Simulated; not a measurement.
**NbC (Fm-3m): coupling and resistivity by level of theory**

Aim: compare λ and ρ(T) of NbC (Fm-3m) across functionals, potentials and cells.

Method: DFT PBE, scalar-relativistic, plane waves, PAW; PAW set soft_1, in the first sound run; inputs show where later runs differ.

Experimental background.

For NbC (single crystal grown from Co flux), “Superconductivity and Fermi Surface Nesting in the Candidate Dirac Semimetal NbC” (2020, arxiv:2010.14259) gives, by specific heat, thermal relaxation: Sommerfeld coefficient γ (normal-state coefficient of the superconducting part, from s-wave fit) 3.01 mJ/(mol K²).

## 1. Starting point

It takes space group Fm-3m (No. 225, cubic). Conventional cell: a = 4.469 Å, b = 4.469 Å, c = 4.469 Å, α = 90.00°, β = 90.00°, γ = 90.00°. Nearest to Nb lie 6 C at 2.23 Å. C has 6 Nb at 2.23 Å nearest. Farther neighbours are not listed.

Structure file:

```cif
data_structure
_symmetry_space_group_name_H-M 'Fm-3m'
_symmetry_Int_Tables_number 225
_cell_length_a 4.4691
_cell_length_b 4.4691
_cell_length_c 4.4691
_cell_angle_alpha 90.000
_cell_angle_beta 90.000
_cell_angle_gamma 90.000
_cell_volume 89.26
loop_
_atom_site_label
_atom_site_type_symbol
_atom_site_symmetry_multiplicity
_atom_site_Wyckoff_symbol
_atom_site_fract_x
_atom_site_fract_y
_atom_site_fract_z
_atom_site_occupancy
Nb1 Nb 4 a 0.00000 0.00000 0.00000 1
C1 C 4 b 0.50000 0.00000 0.00000 1
```

## 2. Relaxing cell and atoms

The structure is brought to rest under this functional.

input.yaml reads:

```yaml
crystal:
  lattice:
    - [0.0, 2.23455, 2.23455]
    - [2.23455, 0.0, 2.23455]
    - [2.23455, 2.23455, 0.0]
  atoms:
    - { symbol: Nb, position: [0.0, 0.0, 0.0] }
    - { symbol: C, position: [0.5, 0.5, 0.5] }
kpoints:
  mp_grid: { grid: [12, 12, 12] }
hamiltonian:
  xc: pbe
  pseudopotentials: { kind: paw, paw: { folder: soft_1 } }
scf:
  occupations: { method: gaussian, width: 0.1 }
output:
  forces: true
  stress: true
  eigenvalues: true
relax:
  adjacent_minimum: "off"
  f_tol: 0.005
  max_steps: 80
  cell: { stress_tol: 0.05 }
```

Command:

```
$ dft run input.yaml --threads 16 --pin off --max-ram 92160MiB --backend cuda --events-out ev --progress --plain --runs-dir out --max-vram 78GiB
```

Numbers of over 12 decimals in the logs are rounded to 6 here.

The log of the run:

```text
[the first part of the log is left out]
  E_hartree    = 213.921010
  E_xc         = -214.038481
  E_vxc        = -260.393574  (∫ρ·V_xc dr)
  E_paw        = -3180.956707  (= ΣΔE_a)
  E_vpaw       = -123.759206  (= ΣTr[D̂ρ^β])
  E_aug_tail   = 0.000052  (compensation charges beyond the density's cutoff)
  E_ewald      = -1543.407141
  E_smearing   = -0.007062  (= −TS)
  E_closure    = -0.000000  (closes the sum)
  Σ components = -4804.342959   (vs F -4804.342959, Δ=0.00e0)
--- Forces (eV/Å), atoms counted from 1 ---
  atom   1  Nb     0.00000000     0.00000000    -0.00000000
  atom   2  C      0.00000000     0.00000000     0.00000000
  max |Σ_I F_I| component: 6.27e-28 eV/Å
--- Stress (GPa, compression-positive) ---
       -0.014713      -0.000000      -0.000000
       -0.000000      -0.014713      -0.000000
       -0.000000      -0.000000      -0.014713
  P = ⅓ Tr σ = -0.0147 GPa (-0.147 kbar)
--- Band table (eV; the first three rows and the last of 72) ---
  k-point 0: bands = ["-37.1618", "-12.8859", "-12.8859", "-12.8859", "5.2123", "17.3023", "17.3023", "17.3023", "18.3743", "18.3743", "18.3743", "18.9396", "18.9396"]
  k-point 1: bands = ["-37.1550", "-12.9436", "-12.8913", "-12.8913", "5.3847", "16.5704", "16.9088", "16.9088", "17.7630", "17.7630", "18.7685", "20.2867", "20.2867"]
  k-point 2: bands = ["-37.1364", "-13.0985", "-12.9059", "-12.9059", "5.8749", "15.3021", "15.7851", "15.7851", "18.1271", "18.1271", "19.2389", "22.0365", "22.0365"]
  k-point 71: bands = ["-37.0254", "-13.3824", "-13.3824", "-13.1780", "7.3420", "13.9981", "14.2382", "14.2382", "20.1082", "20.1082", "21.7774", "23.7146", "23.8773"]
--- Relaxed structure (3 steps of the walk, 3 accepted, 1 SCFs on fresh bases) ---
  F+E_penalty+E_count = -4804.34295871 eV   max|allowed force component| = 2.587e-28 eV/Å   (the final SCF, on the basis selected at the relaxed cell)
  cell:  # Å, volume = 22.5608 Å³
    - [0, 2.242719, 2.242719]
    - [2.242719, 0, 2.242719]
    - [2.242719, 2.242719, 0]
  atoms:
    - { symbol: Nb, position: [0, 0, 0] }
    - { symbol: C, position: [0.5, 0.5, 0.5] }
```

It took 2.1 s on 1 × NVIDIA GB200 with 16 threads of Arm Neoverse V2, shared host; peak memory 1 GiB.

Relaxation path:

```
step  energy less that of the first step (eV)  largest force component (eV/Å)  pressure (GPa)  volume (Å³)
   1                                   0.0000                          0.0000            3.35        22.32
   2                                  -0.0016                          0.0000           -1.59        22.68
   3                                  -0.0023                          0.0000           -0.03        22.56
   4                                  -0.0025                          0.0000           -0.01        22.56
```

The log counts 1 steps on a newly chosen plane-wave basis, not all of them marked here; energy and pressure can jump at such steps.

```
conventional cell, symmetrised  before  after  change
                         a (Å)   4.469  4.485  +0.4 %
                         b (Å)   4.469  4.485  +0.4 %
                         c (Å)   4.469  4.485  +0.4 %
              volume (Å³/atom)   11.16  11.28  +1.1 %
```

The relaxed structure:

```
Nb C
1.0
     0.00000    2.24272    2.24272
     2.24272    0.00000    2.24272
     2.24272    2.24272    0.00000
Nb C
1 1
Direct
  0.00000 0.00000 0.00000
  0.50000 0.50000 0.50000
```

This step gave:

| Quantity | Value |
| --- | --- |
| pressure | -0.01471 GPa |
| volume per atom | 11.28 Å³/atom |
| metallic on mesh | yes |
| gap on the k-mesh | 0 eV |

The largest force is now zero by symmetry and the largest stress component 0.015 GPa.

## 3. Tight relaxation (LDA, PAW)

The cell is relaxed at this level, with tight thresholds.

This step: DFT LDA, scalar-relativistic, plane waves, PAW; PAW set soft_1.

input.yaml reads:

```yaml
crystal:
  lattice:
    - [0.0, 2.2427192543, 2.2427192543]
    - [2.2427192543, 0.0, 2.2427192543]
    - [2.2427192543, 2.2427192543, 0.0]
  atoms:
    - { symbol: Nb, position: [0.0, 0.0, 0.0] }
    - { symbol: C, position: [0.5, 0.5, 0.5] }
kpoints:
  mp_grid: { grid: [12, 12, 12] }
hamiltonian:
  xc: lda
  pseudopotentials: { kind: paw, paw: { folder: soft_1 }, xc_functional: pbe }
scf:
  occupations: { method: methfessel_paxton, width: 0.2 }
output:
  forces: true
  stress: true
  eigenvalues: true
relax:
  adjacent_minimum: "off"
  f_tol: 0.001
  max_steps: 60
  cell: { stress_tol: 0.01 }
```

The log of the run:

```text
[the first part of the log is left out]
  E_xc         = -213.634863
  E_vxc        = -261.013106  (∫ρ·V_xc dr)
  E_paw        = -3065.206298  (= ΣΔE_a)
  E_vpaw       = -128.129036  (= ΣTr[D̂ρ^β])
  E_aug_tail   = 0.000047  (compensation charges beyond the density's cutoff)
  E_ewald      = -1563.682976
  E_core_change = 0.488526  (= ΣΔE_core)
  E_smearing   = -0.005000  (= −TS)
  E_closure    = 0.000000  (closes the sum)
  Σ components = -4686.860047   (vs F -4686.860047, Δ=0.00e0)
[...]
--- Stress (GPa, compression-positive) ---
       -0.001409      -0.000000      -0.000000
       -0.000000      -0.001409      -0.000000
       -0.000000      -0.000000      -0.001409
  P = ⅓ Tr σ = -0.0014 GPa (-0.014 kbar)
--- Band table (eV; the first three rows and the last of 72) ---
[...]
--- Relaxed structure (6 steps of the walk, 6 accepted, 2 SCFs on fresh bases) ---
[...]
cell:  # Å, volume = 21.6945 Å³
    - [0, 2.213639, 2.213639]
    - [2.213639, 0, 2.213639]
    - [2.213639, 2.213639, 0]
  atoms:
    - { symbol: Nb, position: [0, 0, 0] }
    - { symbol: C, position: [0.5, 0.5, 0.5] }
```

Run time: 3.5 s. Hardware: 1 × NVIDIA GB200 with 16 threads; peak memory 1.1 GiB; 11 s of CPU time.

Step by step:

```
step  energy less that of the first step (eV)  largest force component (eV/Å)  pressure (GPa)  volume (Å³)
   1                                   0.0000                          0.0000          -12.01        22.56
   2                                  -0.0235                          0.0000            7.78        21.22
   3                                  -0.0343                          0.0000           -0.46        21.73
   4                                  -0.0343                          0.0000           -0.02        21.70
   5                                  -0.0344                          0.0000            0.00        21.70
   6                                  -0.0336                          0.0000           -0.05        21.70
   7                                  -0.0336                          0.0000            0.00        21.69
   8                                  -0.0336                          0.0000            0.00        21.69
```

The log counts 2 steps on a newly chosen plane-wave basis, not all of them marked here; energy and pressure can jump at such steps.

```
conventional cell, symmetrised  before  after  change
                         a (Å)   4.485  4.427  -1.3 %
                         b (Å)   4.485  4.427  -1.3 %
                         c (Å)   4.485  4.427  -1.3 %
              volume (Å³/atom)   11.28  10.85  -3.8 %
```

Final coordinates:

```
Nb C
1.0
     0.00000    2.21364    2.21364
     2.21364    0.00000    2.21364
     2.21364    2.21364    0.00000
Nb C
1 1
Direct
  0.00000 0.00000 0.00000
  0.50000 0.50000 0.50000
```

Numbers from this step:

| Quantity | Value |
| --- | --- |
| pressure | -0.001409 GPa |
| volume per atom | 10.85 Å³/atom |

The largest force is now zero by symmetry and the largest stress component 0.0014 GPa, small enough for phonons.

## 4. Coupling and resistivity: LDA at its own relaxed cell

The functional sets the lattice constant, the bands and the force constants.

input.yaml, the sections that differ from step 3:

```yaml
crystal:
  lattice:
    - [0.0, 2.2136385483, 2.2136385483]
    - [2.2136385483, 0.0, 2.2136385483]
    - [2.2136385483, 2.2136385483, 0.0]
  atoms:
    - { symbol: Nb, position: [0.0, 0.0, 0.0] }
    - { symbol: C, position: [0.5, 0.5, 0.5] }
output:
  eigenvalues: true
phonons:
  method: dfpt
  qmesh: [4, 4, 4]
  temperatures: { t_max: 1000, t_step: 50 }
  qpath:
    path:
      - [[0.0, 0.0, 0.0], [0.5, 0.0, 0.5], [0.625, 0.25, 0.625]]
      - [[0.375, 0.375, 0.75], [0.0, 0.0, 0.0], [0.5, 0.5, 0.5], [0.5, 0.25, 0.75], [0.5, 0.0, 0.5]]
    npoints: 6
  electrical_resistivity:
    mesh: [16, 16, 16]
    temperatures: [20.0, 50.0, 80.0, 100.0, 150.0, 200.0, 273.0, 300.0, 400.0, 500.0, 600.0, 800.0]
  superconductivity: { mesh: [16, 16, 16], eliashberg_equations: false }
# kpoints, hamiltonian, scf: as in step 3
# relax: removed
```

The log of the run:

```text
[...]
Crystal: 2 atoms, lattice volume = 21.695 Å³
Basis set: ecut = 420 eV, 411 PW (Γ), exchange–correlation on 48×48×48 points (8 copies of the dense FFT grid, shifted against one another)
Bands: 13, of which v1, the nominal top of the filled ones, is band 9 counted from 1 (8 counted from 0)
Symmetry: 48 space group operations
k-points: 72 of 1728
[...]
SCF iter   1: F=—  HF=-4689.128870 eV  |F-HF|=—  |Δ(HF+E_count)|=         —  Δρ=1.68e-1  dr2=8.76e0  ethr=3.10e-3  ⟨swp⟩=5.0  Hψ=10227  notcnv=0
automatic band count: the SCF goes on with 17 bands, as 13 were too few: they end inside the smearing window of the response
[...]
SCF iter   2: F=—  HF=-4688.087296 eV  |F-HF|=—  |Δ(HF+E_count)|=    1.04e0  S|Δr|=    0.00e0  Δρ=1.25e-1  dr2=4.85e0  ethr=3.10e-3  ⟨swp⟩=2.0  Hψ=2190  notcnv=0  defer=192
[...]
SCF iter   9: F=-4686.860048 eV  HF=-4686.860048 eV  |F-HF|=4.55e-12  |Δ(HF+E_count)|=  2.73e-12  S|Δr|=    0.00e0  Δρ=1.35e-7  dr2=5.57e-12  ethr=1.00e-12  ⟨swp⟩=8.5  Hψ=5362  notcnv=0
SCF 1 converged in 9 iterations: F = -4686.860048 eV  dr2 = 5.57e-12
[...]
phonons: the bands overlap, so this run is a metal and interpolates without the dipole-dipole term. If the crystal is really an insulator or semiconductor, its LO-TO splitting is missing
[...]
NSCF: frozen V_eff on 72 k-points, pencils in batches of 32, up to order 68
[...]
NSCF: frozen V_eff on 72 k-points
[...]
DFPT response loops at q = (0, 0, 0) (fractional): preconditioner auto → Kerker (q_TF=auto, 2.620 Å⁻¹) (partly filled bands, converged f_vac=0.000); β = 1.00, the filter's whole step (`scf.mixing.beta` (0.50) is not read by the response loops under this deck's `scf.mixing.preconditioner`; to damp them name `kerker` or `kerker_dos`, under which they read `scf.mixing.beta`, and type it under 1.00, their step now; both keys bind the ground state too); Anderson in place of MSR1; while a model of the screening serves, it and β = 1 on shorter waves in the place of filter and β
[...]
SCF 2 converged in 9 iterations: F = -4686.860048 eV  dr2 = 5.50e-12
[...]
SCF converged after 9 iterations
[...]
Hall coefficient in a weak field at 50 K (a third of the trace): -9.579e-11 m³/C (as a tensor it moves by 15.1 % between the two finest meshes); by each state's relaxation time: -7.756e-11 m³/C; by a constant relaxation time: -8.475e-11 m³/C
  mean free path at 80 K (of a tensor a third of its trace): 66.7 nm by what each carries, 49.6 by the Fermi surface alone
[...]
the resistivity times a path that all electrons share, by the Fermi surface of the deck's mesh alone (a third of the trace): 7.049e-16 Ω·m²
  not converged in the mesh (λ; λ_tr; the resistivity at 20 K by 8.66 %; the resistivity at 50 K by 8.51 %; the resistivity at 80 K by 6.36 %; the resistivity at 100 K by 5.63 %; the resistivity at 150 K by 4.94 %; the resistivity at 200 K by 4.55 %; the resistivity at 273 K by 4.17 %; the resistivity at 300 K by 4.08 %; the resistivity at 400 K by 3.93 %; the resistivity at 500 K by 3.96 %; the resistivity at 600 K  [...]
  vibrations of 64 cells: unjudged by the run; compare a larger repeat
  the changes of the potential over all sites missed a rigid shift's by 0.00 % (the site terms' by 0.02 %)
  at the force constants' own smearing the fine mesh and the k-points of their solves give squared frequencies that differ by 95.7 % of the larger at the most, at (0, 0, -0.5)
--- Superconductivity: potentials and phonons of a 4×4×4 supercell ---
  pairing by harmonic phonons, in the closed forms alone; spin fluctuations are left out, and so is spin–orbit coupling
           mesh         λ    ħω_log (meV)  μ* declared at (meV)
       16×16×16    0.7809          29.661               41.725
          8×8×8    0.8046          28.963               40.757
          4×4×4    0.8839          28.328               39.436
  λ by the species' shares of the modes' patterns: Nb 0.5855, C 0.1954
  transition temperature on the deck's mesh (K), isotropic and anisotropic, restricted to the Fermi surface (FSR) and over the full bandwidth (FBW), and the last with the density of states resolved in a narrower window:
        μ*   McMillan   Allen–Dynes      iso. FSR      iso. FBW    aniso. FSR    aniso. FBW  narrow window
      0.08     17.495        18.462             -             -             -             -              -
      0.10     15.343        16.107             -             -             -             -              -
      0.12     13.283        13.883             -             -             -             -              -
      0.13     12.292        12.822             -             -             -             -              -
      0.14     11.329        11.796             -             -             -             -              -
      0.16      9.496         9.856             -             -             -             -              -
      0.20      6.252         6.455             -             -             -             -              -
  not judged without the Eliashberg equations: between neighbouring meshes, the two finest first, λ moves by 3.04 % and 9.85 %
  vibrations of 64 cells: unjudged by the run; compare a larger repeat
[...]
```

Run time: 18 s. Hardware: 1 × NVIDIA GB200 with 16 threads; peak memory 2.8 GiB.

This step gave:

| Quantity | Value |
| --- | --- |
| zero-point energy | 0.1433 eV/cell |
| share of imaginary modes in the plain interpolation between solved wavevectors | 0 |
| highest frequency, solved or plainly interpolated | 647.5 cm⁻¹ |
| Debye temperature (second moment) | 812 K |
| resistivity at 300 K | 16.99 μΩ cm |
| coupling constant λ | 0.7809 |
| density of states at the Fermi level | 0.3541 states/eV a spin and cell |
| log mean phonon energy ħω_log | 29.66 meV |
| transport coupling constant λ_tr | 1.002, 1.002, 1.002 (xx, yy, zz) |
| Drude plasma energy | 7.597, 7.597, 7.597 eV (xx, yy, zz) |
| resistivity times mean free path | 7.049, 7.049, 7.049 × 10⁻¹⁶ Ω m² (xx, yy, zz) |
| second-moment phonon energy ħω₂ | 41.73 meV |
| coupling λ by branch | 0.249, 0.181, 0.159, 0.065, 0.0574, 0.0701 (branches by rank of frequency) |

Solved on the 4×4×4 mesh alone; all other wavevectors are interpolated. Phonon branches along the path, in cm⁻¹:

```
    point  branch 1  branch 2  branch 3  branch 4  branch 5  branch 6
        Γ         0         0         0       554       554       554
  halfway       155       155       205       545       545       632
        X       203       203       244       557       557       596
  halfway       201       220       244       562       572       589
        U       186       226       238       571       576       600
jump to K       186       226       238       571       576       600
  halfway       143       177       189       553       587       629
        Γ         0         0         0       554       554       554
  halfway       146       146       226       573       573       630
        L        24        86        86       598       598       646
  halfway       154       180       199       586       587       623
        W       182       227       227       557       557       599
  halfway       202       223       240       560       581       581
        X       203       203       244       557       557       596
```

The phonon branches as a text plot (rows in cm⁻¹):

```
    634 |     ****           *****          ***********
    607 |   **    *****   *****   **      **   ******* *****   **
    580 | **           ******  *******  **  ***       ***   ***
    553 |****************  *****************             ********
    526 |
    499 |
    472 |
    445 |
    418 |
    391 |
    364 |
    337 |
    310 |
    283 |
    256 |           *****                                     ***
    229 |       ****   ******               *          *******
    202 |     ************   **   **      ** **       ***   *****
    175 |   **            ***  ***                    ******
    148 |     **           *********        ***     ***
    121 | ****                    ****  ****   **   **
     94 |                                      *****
     67 | **                        **  **
     40 |
     13 |*                            **         **
         Γ           X  U|K            Γ         L        W     X
```

The Eliashberg function α²F has structure finer than the step of the table below, so its rows give means over 2.5 meV, whole bins alone (the curve runs from 0.324 to 82.7 meV). Peaks (meV: height): α²F 18.48: 0.637, 27.56: 0.728, 70.35: 0.785, 74.24: 1.33, 76.19: 0.637; α²F tr 18.48: 0.891, 27.56: 0.852, 70.35: 0.724, 74.24: 1.58, 76.19: 0.716.

Eliashberg function α²F against phonon energy; means over each step:

```
phonon energy (meV)      α²F   α²F tr
                2.5   3.7e-6        0
                5.0   2.3e-4   4.4e-5
                7.5   9.5e-4   2.4e-4
               10.0  0.00210   7.4e-4
               12.5  0.00417  0.00187
               15.0   0.0545   0.0802
               17.5    0.339    0.495
               20.0    0.514    0.762
               22.5    0.519    0.751
               25.0    0.443    0.559
               27.5    0.617    0.728
               30.0    0.158    0.170
               32.5   3.5e-4   1.6e-4
               35.0        0        0
               37.5        0        0
               40.0        0        0
               42.5        0        0
               45.0        0        0
               47.5        0        0
               50.0        0        0
               52.5        0        0
               55.0        0        0
               57.5        0        0
               60.0        0        0
               62.5        0        0
               65.0        0        0
               67.5   0.0746   0.0619
               70.0    0.644    0.580
               72.5    0.624    0.623
               75.0    0.681    0.797
               77.5    0.494    0.570
               80.0    0.287    0.352
```

(Continued in part 2 of 4.)

[Logs are printed without paths, hosts, clocks, repeated set-up lines and the standing remarks that a program may print on its own settings, such as how far it seeks lower states.]

[Hosts, paths, dates, database ids (printed as entryN), source tags and the programs' standing remarks are cut or masked in the printed files.]
